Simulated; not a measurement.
# GaN: what the settings do to the optical spectrum, part 2 of 2

How far do the settings move the optical read-outs of GaN?

DFT, PBE, plane-wave PAW, default files, scalar-relativistic, independent-particle optical response without local fields.

So far. Step 5 (Scissors of 1.2 eV): ε∞ goes from 6.09 to 5.32, the least direct gap goes from 1.72 to 2.92 eV, the onset goes from 1.74 to 2.92 eV and the main peak goes from 9.02 to 10.2 eV, at 1.4 times the base run's time.

**6. Scissors of 1.6 eV (continued)**

The runs together. Table of Im ε by photon energy; read off at these points:

```
photon energy (eV)  base run  scissors of 1.6 eV
             1.500    2.5e-4                   0
             1.750     0.330                   0
             2.000     0.944                   0
             2.250      1.19                   0
             2.500      1.33                   0
             2.750      1.44                   0
             3.000      1.53                   0
             3.250      1.62              0.0601
             3.500      1.70               0.783
             3.750      1.79                1.11
             4.000      1.89                1.28
             4.250      2.01                1.40
             4.500      2.16                1.50
             4.750      2.35                1.59
             5.000      2.63                1.67
             5.250      3.07                1.76
             5.500      4.06                1.85
             5.750      5.16                1.96
             6.000      5.04                2.09
             6.250      6.85                2.27
             6.500      8.29                2.51
             6.750      8.19                2.87
             7.000      8.29                3.53
             7.250      8.42                5.07
             7.500      8.13                4.98
             7.750      7.07                6.04
             8.000      5.23                8.08
             8.250      3.39                8.21
             8.500      3.21                8.23
             8.750      4.49                8.39
             8.850      6.38                8.42
             9.000      9.93                8.33
             9.250      7.89                7.57
             9.500      7.45                6.13
             9.750      7.47                3.94
            10.000      6.11                2.97
            10.250      4.76                3.86
            10.500      4.48                7.96
            10.600      4.60                9.93
            10.750      4.94                8.77
            11.000      4.97                7.50
            11.250      6.08                7.49
            11.400      8.12                7.31
            11.500      7.78                6.82
            11.750      6.14                5.11
            12.000      5.08                4.51
            12.250      4.08                4.74
            12.500      3.35                4.86
            12.750      2.89                5.32
            13.000      2.49                8.12
            13.250      2.17                6.75
            13.500      2.00                5.45
            13.750      1.90                4.55
            14.000      1.47                3.55
```

ε∞ goes from 6.09 to 5.12, the least direct gap goes from 1.72 to 3.32 eV, the onset goes from 1.74 to 3.32 eV and the main peak goes from 9.02 to 10.6 eV, at 1.4 times the base run's time.

**7. Scissors of 2 eV**

Input file input.yaml:

```yaml
crystal:
  lattice:
    - [0.0, 2.2535006075, 2.2535006075]
    - [2.2535006075, 0.0, 2.2535006075]
    - [2.2535006075, 2.2535006075, 0.0]
  atoms:
    - { symbol: Ga, position: [0.0, 0.0, 0.0] }
    - { symbol: "N", position: [0.25, 0.25, 0.25] }
kpoints:
  mp_grid: { grid: [9, 9, 9] }
scf:
  occupations: { method: fixed }
hamiltonian:
  xc: pbe
  pseudopotentials: { kind: paw }
output:
  optics:
    e_range: [0, 14]
    de: 0.05
    sigma: 0.1
    scissors: 2.0
    nscf_kmesh: { grid: [10, 10, 10] }
    bands: { spectra_wanted_up_to: 14 }
```

Started as:

```sh
> dft run input.yaml --threads 4 --pin off --max-ram 8192MiB --backend cpu --events-out ev --progress --plain --runs-dir out
```

Numbers of over 12 decimals in the logs are rounded to 6 here.

The program printed:

```text
[...]
Crystal: 2 atoms, lattice volume = 22.888 Å³
Basis set: ecut = 420 eV, 459 PW (Γ)
Bands: 13, of which v1, the nominal top of the filled ones, is band 9 counted from 1 (8 counted from 0)
[...]
k-points: 35 of 729 (time reversal used)
[...]
SCF 1 converged in 8 iterations: F = -4167.897981 eV  dr2 = 2.22e-12
[...]
SCF converged after 8 iterations
Free energy (F): -4167.897981 eV
[...]
Fermi energy:    9.650016 eV
[...]
(head of the table of spectra)
# eps_inf(xx yy zz) = 4.942261 4.942261 4.942261
# eps_inf_bands = all
# eps_inf_summed_bands(xx yy zz) = 4.797845 4.797845 4.797845
# eps_inf_completed(xx yy zz) = 4.942261 4.942261 4.942261
# k_sum = mesh_cells
# eps2_relative_error = 0.0013
# eps_inf_relative_error = 0.0050
# f_sum_n_eff(xx yy zz) = 6.864865 6.864865 6.864865 of n_electrons = 18.000000
# f_sum_n_eff_momentum_only(xx yy zz) = 6.689500 6.689500 6.689500
# n_bands = 17
# n_bands_set_by = photon_energy
# valid_up_to_ev = 20.476830
# evaluated_top_ev = 43.700000
# all_electron_strengths = true
# band_completion = completed
# lanczos_steps = 6
# wanted_up_to_ev = 14.000000
# change_inside_cells = 0.0004 (estimated)
```

Wall time 9.6 s (4 threads of Intel Xeon at 2.50GHz (Skylake/Cascade Lake), shared host); peak memory 0.5 GiB; 29 s of CPU time.

Numbers from this step:

| Property | Result |
| --- | --- |
| electronic dielectric constant ε∞, mean over x, y and z (by symmetry where fewer were run) | 4.942 |
| absorption onset, first axis (α over 10⁴ cm⁻¹, or the direct gap if that lies higher) | 3.717 eV |
| main peak of Im epsilon, first axis | 11.02 eV |
| photocurrent from vertical transitions in a film 500 nm thick on a perfect mirror (two passes), AM1.5G, no front reflection, all carriers collected | 0.1564 mA/cm² |
| least direct gap on the mesh | 3.717 eV |
| spectra valid up to | 20.48 eV |

The Im ε has structure finer than the step of the table below, so its rows give means over 0.5 eV, whole bins alone (the curve runs from 0 to 14 eV). Peaks (eV: height): base run 7.25: 8.42, 9.00: 9.93, 11.40: 8.12; scissors of 2 eV 9.25: 8.42, 11.00: 9.93, 13.40: 8.12.

The runs together. Im ε against photon energy; means over each step:

| photon energy (eV) | base run | scissors of 2 eV |
| --- | --- | --- |
| 1.0 | 0 | 0 |
| 1.5 | 0.0409 | 0 |
| 2.0 | 0.885 | 0 |
| 2.5 | 1.33 | 0 |
| 3.0 | 1.53 | 0 |
| 3.5 | 1.70 | 0.0408 |
| 4.0 | 1.89 | 0.885 |
| 4.5 | 2.16 | 1.33 |
| 5.0 | 2.66 | 1.53 |
| 5.5 | 4.15 | 1.70 |
| 6.0 | 5.45 | 1.89 |
| 6.5 | 8.01 | 2.16 |
| 7.0 | 8.30 | 2.66 |
| 7.5 | 7.99 | 4.15 |
| 8.0 | 5.22 | 5.45 |
| 8.5 | 3.44 | 8.01 |
| 9.0 | 8.12 | 8.30 |
| 9.5 | 7.51 | 7.99 |
| 10.0 | 6.11 | 5.22 |
| 10.5 | 4.62 | 3.44 |
| 11.0 | 5.11 | 8.12 |
| 11.5 | 7.24 | 7.51 |
| 12.0 | 5.09 | 6.11 |
| 12.5 | 3.38 | 4.62 |
| 13.0 | 2.51 | 5.11 |
| 13.5 | 2.02 | 7.24 |

ε∞ goes from 6.09 to 4.94, the least direct gap goes from 1.72 to 3.72 eV, the onset goes from 1.74 to 3.72 eV and the main peak goes from 9.02 to 11.0 eV, at 1.3 times the base run's time.

**8. Runs side by side**

Times are for 4 threads of Intel Xeon at 2.50GHz (Skylake/Cascade Lake), shared host. The series side by side:

```csv
no.,run,least direct gap on the mesh (eV),"absorption onset, first axis (α over 10⁴ cm⁻¹, or the direct gap if that lies higher) (eV)","electronic dielectric constant ε∞, mean over x, y and z (by symmetry where fewer were run)","main peak of Im epsilon, first axis (eV)",time,memory (GiB)
1,spectrum,1.717,1.742,6.093,9.017,7.7 s,0.52
2,scissors of 0.4 eV,2.117,2.124,5.796,9.417,10 s,0.51
3,scissors of 0.8 eV,2.517,2.517,5.540,9.817,11 s,0.51
4,scissors of 1.2 eV,2.917,2.917,5.317,10.22,10 s,0.50
5,scissors of 1.6 eV,3.317,3.317,5.120,10.62,11 s,0.50
6,scissors of 2 eV,3.717,3.717,4.942,11.02,9.6 s,0.50
```

**9. Outcome**

- electronic dielectric constant ε∞, mean over x, y and z (by symmetry where fewer were run) (independent particles): 6.09
- absorption onset, first axis (α over 10⁴ cm⁻¹, or the direct gap if that lies higher): 1.74 eV
- main peak of Im epsilon, first axis: 9.02 eV
- photocurrent from vertical transitions in a film 500 nm thick on a perfect mirror (two passes), AM1.5G, no front reflection, all carriers collected: 20.8 mA/cm²

ε∞ moves most in “scissors of 2 eV” (-19 %), “scissors of 1.6 eV” (-16 %) and “scissors of 1.2 eV” (-13 %). The absorption coefficient passes 10⁴ cm⁻¹ at 1.74 eV, inside the visible range. Across the runs of step 8 the least direct gap on the mesh runs from 1.72 eV (spectrum) to 3.72 eV (scissors of 2 eV). Excitons and phonon-assisted transitions are missing, and so are local fields; PBE gaps are as a rule too small, which pulls the onset down and ε∞ up. In the base run ε includes the program's bounded estimate of what the bands above those summed add.

[Logs are printed without paths, hosts, clocks, repeated set-up lines and the standing remarks that a program may print on its own settings, such as how far it seeks lower states.]

[Hosts, paths, dates, database ids (printed as entryN), source tags and the programs' standing remarks are cut or masked in the printed files.]
